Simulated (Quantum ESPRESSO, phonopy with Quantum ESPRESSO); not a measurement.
# Be2C (Fm-3m): a volume series of phonon spectra, part 6 of 10

Aim: how the vibrations of Be2C shift with volume, and the expansion that follows.

Experimental results on record:
- heat capacity C_P per formula unit 43.3 J/mol/K near room temperature (given in “High-Throughput Prediction of Finite-Temperature Properties using the Quasi-Harmonic Approximation”, 2016, arXiv:1603.06924)

Quantum ESPRESSO 7.5; DFT LDA, scalar-relativistic, plane waves, GBRV ultrasoft pseudopotentials.

So far. Step 4 (Ground state at this cell): On a basis chosen for the relaxed cell the pressure is -0.057 GPa, small enough for phonons. Step 5 (Zone-centre response): The Born charges sum to zero within 0.059 e; the rest is removed before use. Acoustic frequencies in this log differ from zero by the error of the sum rule, which ph.x does not impose.

The database entry behind the starting cell differs from later determinations by our own check (0.1 to 0.3 % short, probably kX units), so it need not match the best structure at ambient conditions.

## (7) A displaced supercell

One atom (for the harmonic constants) or a pair of atoms (for the cubic ones) is moved by a few hundredths of an ångström; the forces on all atoms give a column of force constants. The threshold is tight because the forces are small.

disp-00001.in reads:

```
&CONTROL
  calculation = 'scf'
  prefix      = 'x'
  outdir      = './tmp'
  pseudo_dir  = './pseudo'
  tprnfor     = .true.
  disk_io     = 'none'
/
&SYSTEM
  ibrav       = 0
  nat         = 81
  ntyp        = 2
  ecutwfc     = 45.0
  ecutrho     = 270.0
  occupations = 'fixed'
  nbnd        = 164
/
&ELECTRONS
  conv_thr         = 1.0d-11
  mixing_beta      = 0.7
  electron_maxstep = 100
/
ATOMIC_SPECIES
 Be      9.0122  Be.upf
 C      12.0110  C.upf
CELL_PARAMETERS angstrom
     0.000000000    6.404060370    6.404060370
     6.404060370    0.000000000    6.404060370
     6.404060370    6.404060370    0.000000000
ATOMIC_POSITIONS crystal
 Be     0.085541641   0.083333333   0.083333333
 Be     0.416666667   0.083333333   0.083333333
 Be     0.750000000   0.083333333   0.083333333
 Be     0.083333333   0.416666667   0.083333333
 Be     0.416666667   0.416666667   0.083333333
 Be     0.750000000   0.416666667   0.083333333
 Be     0.083333333   0.750000000   0.083333333
 Be     0.416666667   0.750000000   0.083333333
 Be     0.750000000   0.750000000   0.083333333
 Be     0.083333333   0.083333333   0.416666667
 Be     0.416666667   0.083333333   0.416666667
 Be     0.750000000   0.083333333   0.416666667
 Be     0.083333333   0.416666667   0.416666667
 Be     0.416666667   0.416666667   0.416666667
 Be     0.750000000   0.416666667   0.416666667
 Be     0.083333333   0.750000000   0.416666667
 Be     0.416666667   0.750000000   0.416666667
 Be     0.750000000   0.750000000   0.416666667
 Be     0.083333333   0.083333333   0.750000000
 Be     0.416666667   0.083333333   0.750000000
 Be     0.750000000   0.083333333   0.750000000
 Be     0.083333333   0.416666667   0.750000000
 Be     0.416666667   0.416666667   0.750000000
 Be     0.750000000   0.416666667   0.750000000
 Be     0.083333333   0.750000000   0.750000000
 Be     0.416666667   0.750000000   0.750000000
 Be     0.750000000   0.750000000   0.750000000
 Be     0.250000000   0.250000000   0.250000000
 Be     0.583333333   0.250000000   0.250000000
 Be     0.916666667   0.250000000   0.250000000
 Be     0.250000000   0.583333333   0.250000000
 Be     0.583333333   0.583333333   0.250000000
 Be     0.916666667   0.583333333   0.250000000
 Be     0.250000000   0.916666667   0.250000000
 Be     0.583333333   0.916666667   0.250000000
 Be     0.916666667   0.916666667   0.250000000
 Be     0.250000000   0.250000000   0.583333333
 Be     0.583333333   0.250000000   0.583333333
 Be     0.916666667   0.250000000   0.583333333
 Be     0.250000000   0.583333333   0.583333333
 Be     0.583333333   0.583333333   0.583333333
 Be     0.916666667   0.583333333   0.583333333
 Be     0.250000000   0.916666667   0.583333333
 Be     0.583333333   0.916666667   0.583333333
 Be     0.916666667   0.916666667   0.583333333
 Be     0.250000000   0.250000000   0.916666667
 Be     0.583333333   0.250000000   0.916666667
 Be     0.916666667   0.250000000   0.916666667
 Be     0.250000000   0.583333333   0.916666667
 Be     0.583333333   0.583333333   0.916666667
 Be     0.916666667   0.583333333   0.916666667
 Be     0.250000000   0.916666667   0.916666667
 Be     0.583333333   0.916666667   0.916666667
 Be     0.916666667   0.916666667   0.916666667
 C      0.000000000   0.000000000   0.000000000
 C      0.333333333   0.000000000   0.000000000
 C      0.666666667   0.000000000   0.000000000
 C      0.000000000   0.333333333   0.000000000
 C      0.333333333   0.333333333   0.000000000
 C      0.666666667   0.333333333   0.000000000
 C      0.000000000   0.666666667   0.000000000
 C      0.333333333   0.666666667   0.000000000
 C      0.666666667   0.666666667   0.000000000
 C      0.000000000   0.000000000   0.333333333
 C      0.333333333   0.000000000   0.333333333
 C      0.666666667   0.000000000   0.333333333
 C      0.000000000   0.333333333   0.333333333
 C      0.333333333   0.333333333   0.333333333
 C      0.666666667   0.333333333   0.333333333
 C      0.000000000   0.666666667   0.333333333
 C      0.333333333   0.666666667   0.333333333
 C      0.666666667   0.666666667   0.333333333
 C      0.000000000   0.000000000   0.666666667
 C      0.333333333   0.000000000   0.666666667
 C      0.666666667   0.000000000   0.666666667
 C      0.000000000   0.333333333   0.666666667
 C      0.333333333   0.333333333   0.666666667
 C      0.666666667   0.333333333   0.666666667
 C      0.000000000   0.666666667   0.666666667
 C      0.333333333   0.666666667   0.666666667
 C      0.666666667   0.666666667   0.666666667
K_POINTS automatic
 3 3 3 0 0 0
```

On the command line:

```
$ OMP_NUM_THREADS=1 mpirun -n 4 pw.x -nk 4 -in disp-00001.in > disp-00001.out
```

The log of the run:

```text
[banner, memory and clock lines left out]
Program PWSCF v.7.5

     Message from routine setup:
     using ibrav=0 with symmetry is DISCOURAGED, use correct ibrav instead

     G-vector sticks info

     bravais-lattice index     =            0
     lattice parameter (alat)  =      17.1147  a.u.
     unit-cell volume          =    3544.8091 (a.u.)^3
     number of atoms/cell      =           81
     number of atomic types    =            2
     number of electrons       =       324.00
[...]
atom    1 type  1   force =     0.00019820   -0.00762256   -0.00762256
     atom    2 type  1   force =     0.00012557    0.00052502    0.00052502
     atom    3 type  1   force =    -0.00012617    0.00051930    0.00051930
[...]
atom   80 type  2   force =    -0.00005702    0.00000092    0.00000092
     atom   81 type  2   force =     0.00005708    0.00000035    0.00000035

     Total force =     0.012179     Total SCF correction =     0.000001
     Message from routine punch:
     Nothing written, as per user request (disk_io='none')
[key lines of the parts left out:]
!    total energy              =   -1824.74436376 Ry
convergence has been achieved in  16 iterations
```

It took 18 min on 4 MPI ranks of Arm Neoverse V1, shared host; 71 min of CPU time.

## (8) Phonons, V/V0 1

This step: DFT LDA, scalar-relativistic, plane waves, GBRV ultrasoft pseudopotentials (phonopy with Quantum ESPRESSO 4.10.0 / 7.5).

Wall time 18 min (8 threads).

Numbers from this step:

```yaml
point_group: m-3m
highest_frequency: 985.9 cm⁻¹
debye_temperature_from_the_second_moment: 1228 K
lowest_frequency_on_the_path: 0.1 cm⁻¹
zero_point_energy: 0.3570 eV/cell
```

Phonopy, LO-TO term from ph.x's tensors. Phonon branches along the path, in cm⁻¹:

```
    point  branch 1  branch 2  branch 3  branch 4  branch 5  branch 6  branch 7  branch 8  branch 9
        Γ         0         0         0       676       676       723       723       723       965
  halfway       301       301       543       606       650       650       752       752       979
        X       427       427       439       661       661       732       732       829       972
  halfway       424       438       465       648       682       732       735       817       954
        U       431       468       515       610       721       738       739       786       910
jump to K       431       468       515       610       721       738       739       786       910
  halfway       326       373       525       623       642       716       732       744       926
        Γ         0         0         0       676       676       723       723       723       965
  halfway       296       296       450       664       664       707       707       728       941
        L       443       443       634       634       637       690       690       824       827
  halfway       454       470       553       626       666       689       774       810       846
        W       398       479       593       593       658       754       754       843       860
  halfway       406       465       482       660       670       714       766       807       937
        X       427       427       439       661       661       732       732       829       972
```

The phonon branches as a text plot (rows in cm⁻¹):

```
    965 |****************        ***********                  ***
    924 |                **     *           ***              *
    883 |                  *****               **          **
    842 |            **                          ***********   **
    800 |          **  **** **                       ***    ***
    759 |  ********        *  *******          **    ******* ***
    718 |**       *****************************     *  **   *****
    677 |****     *******   **   ************  ******************
    636 |  *******     ***    *******        ***********   **
    595 |     **          * ****               *  ***   ***
    554 |     ****         ***               **      ****  **
    513 |         *      *****  *
    472 |          **  ****                         ***********
    431 |    *     ************* **         *   *****  **     ***
    390 |         *           ***              *         *****
    349 |       **                         * **
    308 |  ** **                *****       *
    267 |                        **
    226 |    *                           ***
    185 |                          **
    144 | ***                        *   **
    103 | *                          *  *
     62 |                               *
     21 |*                            **
         Γ           X  U|K            Γ         L        W     X
```

Harmonic. Thermo, by row:

```
T (K)  F_vib (meV/atom)  S (J/mol-atom/K)  C_V (J/mol-atom/K)
    0               119                 0                   0
   50               119              0.02                0.07
  100               119             0.244               0.892
  150             118.7             0.995               3.194
  200             117.8             2.339               6.357
  250             116.2             4.103               9.521
  300             113.5             6.089               12.26
  350             109.8             8.153                14.5
  400             105.1             10.21               16.28
  450             99.26             12.21               17.69
  500             92.43             14.14                18.8
  550             84.63             15.97                19.7
  600             75.89             17.72               20.42
  650             66.28             19.38               21.01
  700             55.83             20.95                21.5
  750             44.58             22.45                21.9
  800             32.57             23.87               22.24
  850             19.85             25.23               22.52
  900              6.43             26.52               22.77
  950             -7.63             27.76               22.98
 1000            -22.33             28.95               23.16
```

The modes has structure finer than the step of the table below, so its rows give means over 25 cm⁻¹, whole bins alone (the curve runs from -10 to 1026 cm⁻¹). Peaks (cm⁻¹: height): Be 419.8: 0.0166, 478.4: 0.0146, 556.6: 0.00976, 654.3: 0.0182, 738.9: 0.0254, 869.2: 0.0065; C 452.4: 0.00346, 654.3: 0.0188, 712.9: 0.0143, 953.8: 0.00336.

Phonopy on the run's constants, 21x21x21 mesh, Gaussian sigma 7.4 cm⁻¹. The modes by wavenumber; means over each step; values in 1/cm⁻¹/cell:

```
wavenumber (cm⁻¹)       Be        C
               25        0        0
               50   3.9e-5   2.3e-5
               75   5.6e-5   3.3e-5
              100   1.6e-4   1.0e-4
              125   1.6e-4   1.1e-4
              150   3.2e-4   2.1e-4
              175   4.2e-4   2.7e-4
              200   5.6e-4   3.6e-4
              225   7.6e-4   4.5e-4
              250  0.00104   6.3e-4
              275  0.00120   6.6e-4
              300  0.00185  0.00101
              325  0.00212  0.00104
              350  0.00308  0.00139
              375  0.00448  0.00175
              400  0.00944  0.00194
              425   0.0150  0.00263
              450   0.0115  0.00306
              475   0.0131  0.00237
              500  0.00722  0.00117
              525  0.00635  0.00106
              550  0.00898  0.00192
              575  0.00764  0.00177
              600  0.00860  0.00276
              625   0.0116  0.00566
              650   0.0158   0.0151
              675   0.0107   0.0108
              700   0.0129   0.0119
              725   0.0202   0.0130
              750   0.0209  0.00892
              775  0.00926  0.00814
              800  0.00535  0.00531
              825  0.00251  0.00155
              850  0.00330  0.00109
              875  0.00587  0.00208
              900  0.00496  0.00229
              925  0.00489  0.00269
              950  0.00496  0.00316
              975  0.00262  0.00144
             1000   1.4e-4   6.2e-5
```

No LO-TO term. The modes at Γ (shares of kinetic energy by element, %):

```
mode  frequency (cm⁻¹)  symmetry  Be %  C %
   1               0.0       T1u    60   40
   2               0.0       T1u    60   40
   3               0.0       T1u    60   40
   4             675.7       T1u    40   60
   5             675.7       T1u    40   60
   6             675.7       T1u    40   60
   7             723.2       T2g   100    0
   8             723.2       T2g   100    0
   9             723.2       T2g   100    0
```

Displacements in mode 5 (675.7 cm⁻¹), the largest set to 1:
```
Be1  0.48 -0.31 -0.67
Be2  0.48 -0.31 -0.67
C3  -0.72  0.47  1.00
```

Displacements in mode 9 (723.2 cm⁻¹), the largest set to 1:
```
Be1 -1.00  0.02 -0.08
Be2  1.00 -0.02  0.08
C3   0.00  0.00  0.00
```

No mode is imaginary beyond numerical noise along the path.

The time given is that of the 2 pw.x runs on displaced cells behind this step.

The supercell is 7.4 Å across at its narrowest and was not tested against a larger one: only its own wavevectors are exact, and acoustic branches between them, with the entropy at low temperature, can be off.

## (9) Ground state at this cell, V/V0 1.015

A tight ground state at this cell gives the energy of this member; its pressure is the stress at this cutoff, which can carry an offset from the finite basis.

This step: DFT LDA, scalar-relativistic, plane waves, GBRV ultrasoft pseudopotentials (Quantum ESPRESSO 7.5).

System of this step: Be2C. The structure is cubic, space group Fm-3m (No. 225). The conventional cell has a = 4.291 Å, b = 4.291 Å, c = 4.291 Å, α = 90.00°, β = 90.00°, γ = 90.00°. Nearest to Be lie 4 C at 1.86 Å. C has 8 Be at 1.86 Å nearest. Farther neighbours are not listed.

scf.in reads:

```
&CONTROL
  calculation = 'scf'
  prefix      = 'x'
  outdir      = './tmp'
  pseudo_dir  = './pseudo'
  tprnfor     = .true.
  tstress     = .true.
/
&SYSTEM
  ibrav       = 0
  nat         = 3
  ntyp        = 2
  ecutwfc     = 45.0
  ecutrho     = 270.0
  occupations = 'fixed'
  nbnd        = 8
/
&ELECTRONS
  conv_thr         = 1.0d-12
  mixing_beta      = 0.7
  electron_maxstep = 100
/
ATOMIC_SPECIES
 Be      9.0122  Be.upf
 C      12.0110  C.upf
CELL_PARAMETERS angstrom
     0.000000000    2.145307297    2.145307297
     2.145307297    0.000000000    2.145307297
     2.145307297    2.145307297    0.000000000
ATOMIC_POSITIONS crystal
 Be     0.250000000   0.250000000   0.250000000
 Be     0.750000000   0.750000000   0.750000000
 C      0.000000000   0.000000000   0.000000000
K_POINTS automatic
 6 6 6 0 0 0
```

On the command line:

```
$ OMP_NUM_THREADS=1 mpirun -n 8 pw.x -nk 8 -in scf.in > scf.out
```

The log of the run:

```text
[banner, memory and clock lines left out]
Program PWSCF v.7.5

     Message from routine setup:
     using ibrav=0 with symmetry is DISCOURAGED, use correct ibrav instead

     G-vector sticks info

     bravais-lattice index     =            0
     lattice parameter (alat)  =       5.7333  a.u.
     unit-cell volume          =     133.2586 (a.u.)^3
     number of atoms/cell      =            3
     number of atomic types    =            2
     number of electrons       =        12.00
[...]
atom    3 type  2   force =    -0.00000000    0.00000000    0.00000000

     Total force =     0.000000     Total SCF correction =     0.000000

     Computing stress (Cartesian axis) and pressure

          total   stress  (Ry/bohr**3)                   (kbar)     P=      -31.98
  -0.00021738  -0.00000000  -0.00000000          -31.98       -0.00       -0.00
  -0.00000000  -0.00021738  -0.00000000           -0.00      -31.98       -0.00
  -0.00000000  -0.00000000  -0.00021738           -0.00       -0.00      -31.98

     XML data file, charge density, pseudopotentials, collected wavefunctions
[key lines of the parts left out:]
!    total energy              =     -67.58255238 Ry
convergence has been achieved in  15 iterations
```

The job ended after 1.3 s (8 MPI ranks; 9.8 s of CPU time).

At this level the gap is 1.19 eV on the k-mesh of the self-consistent run, which can miss the band edges.

## (10) Born charges and dielectric tensor

In a polar crystal the Born charges and ε∞ give the long-range dipole term that a finite supercell misses. They are those of this k-mesh and were not tested on a denser one; where the gap is small they converge slowly, and the LO modes with them.

ph.in reads:

```
phonons
&INPUTPH
  prefix = 'x'
  outdir = './tmp'
  fildyn = 'x.dyn'
  tr2_ph = 1.0d-18
  epsil  = .true.
/
0.000000000 0.000000000 0.000000000
```

scf.in is that of step 9.

On the command line:

```
$ OMP_NUM_THREADS=1 mpirun -n 8 ph.x -nk 8 -in ph.in > ph.out
```

The log of the run:

```text
[banner, memory and clock lines left out]
Program PHONON v.7.5

     ./tmp/x.save/

     IMPORTANT: XC functional enforced from input :
     Exchange-correlation= PZ
                           (   1   1   0   0   0   0   0)
     Any further DFT definition will be discarded
     Please, verify this is what you really want

     G-vector sticks info

     Reading collected, re-writing distributed wavefunctions in ./tmp/

     Number and degeneracy of irreps per q-point
       N         xq(1)         xq(2)         xq(3)   N irreps
[...]
freq (    1) =       0.754089 [THz] =      25.153692 [cm-1]
     freq (    2) =       0.754089 [THz] =      25.153692 [cm-1]
     freq (    3) =       0.754089 [THz] =      25.153692 [cm-1]
[...]
freq (    8) =      21.336805 [THz] =     711.719205 [cm-1]
     freq (    9) =      21.336805 [THz] =     711.719205 [cm-1]
 **************************************************************************

     Mode symmetry, O_h (m-3m)  point group:

     freq (   1-   3) =         25.2  [cm-1]   --> T_1u G_15  G_4- I
     freq (   4-   6) =        655.0  [cm-1]   --> T_1u G_15  G_4- I
     freq (   7-   9) =        711.7  [cm-1]   --> T_2g G_25' G_5+ R
```

It took 14 s on 8 MPI ranks; 1.7 min of CPU time.

The Born charges sum to zero within 0.060 e; the rest is removed before use. Acoustic frequencies in this log differ from zero by the error of the sum rule, which ph.x does not impose.

## (11) Forces on a displaced cell

One atom (for the harmonic constants) or a pair of atoms (for the cubic ones) is moved by a few hundredths of an ångström; the forces on all atoms give a column of force constants. The threshold is tight because the forces are small.

System of this step: Be2C. The cell holds 81 atoms: 54 Be and 27 C. Cell: a = 9.102 Å, b = 9.102 Å, c = 9.102 Å, α = 60.0°, β = 60.0°, γ = 60.0°. It derives from Be2C, repeated 3×3×3.

Edit disp-00001.in of step 7 so:

```diff
@@ -26,7 +26,7 @@
 CELL_PARAMETERS angstrom
-     0.000000000    6.404060370    6.404060370
-     6.404060370    0.000000000    6.404060370
-     6.404060370    6.404060370    0.000000000
+     0.000000000    6.435921891    6.435921891
+     6.435921891    0.000000000    6.435921891
+     6.435921891    6.435921891    0.000000000
 ATOMIC_POSITIONS crystal
- Be     0.085541641   0.083333333   0.083333333
+ Be     0.085530709   0.083333333   0.083333333
  Be     0.416666667   0.083333333   0.083333333
```

On the command line:

```
$ OMP_NUM_THREADS=1 mpirun -n 4 pw.x -nk 4 -in disp-00001.in > disp-00001.out
```

The log of the run:

```text
[banner, memory and clock lines left out]
Program PWSCF v.7.5

     Message from routine setup:
     using ibrav=0 with symmetry is DISCOURAGED, use correct ibrav instead

     G-vector sticks info

     bravais-lattice index     =            0
     lattice parameter (alat)  =      17.1998  a.u.
     unit-cell volume          =    3597.9812 (a.u.)^3
     number of atoms/cell      =           81
     number of atomic types    =            2
     number of electrons       =       324.00
[...]
atom    1 type  1   force =     0.00018696   -0.00735333   -0.00735333
     atom    2 type  1   force =     0.00012645    0.00051871    0.00051871
     atom    3 type  1   force =    -0.00012705    0.00051296    0.00051296
[...]
atom   80 type  2   force =    -0.00005652    0.00000102    0.00000102
     atom   81 type  2   force =     0.00005664    0.00000047    0.00000047

     Total force =     0.011767     Total SCF correction =     0.000003
     Message from routine punch:
     Nothing written, as per user request (disk_io='none')
[key lines of the parts left out:]
!    total energy              =   -1824.73942878 Ry
convergence has been achieved in  16 iterations
```

It took 18 min on 4 MPI ranks; 71 min of CPU time.

[end of part 6 of 10]

[Logs are printed without paths, hosts, clocks, repeated set-up lines and the standing remarks that a program may print on its own settings, such as how far it seeks lower states.]

[Hosts, paths, dates, database ids (printed as entryN), source tags and the programs' standing remarks are cut or masked in the printed files.]

[A step with changed settings may run another functional than the one named; its input shows which.]

[Of the runs on displaced cells, only some may be shown.]
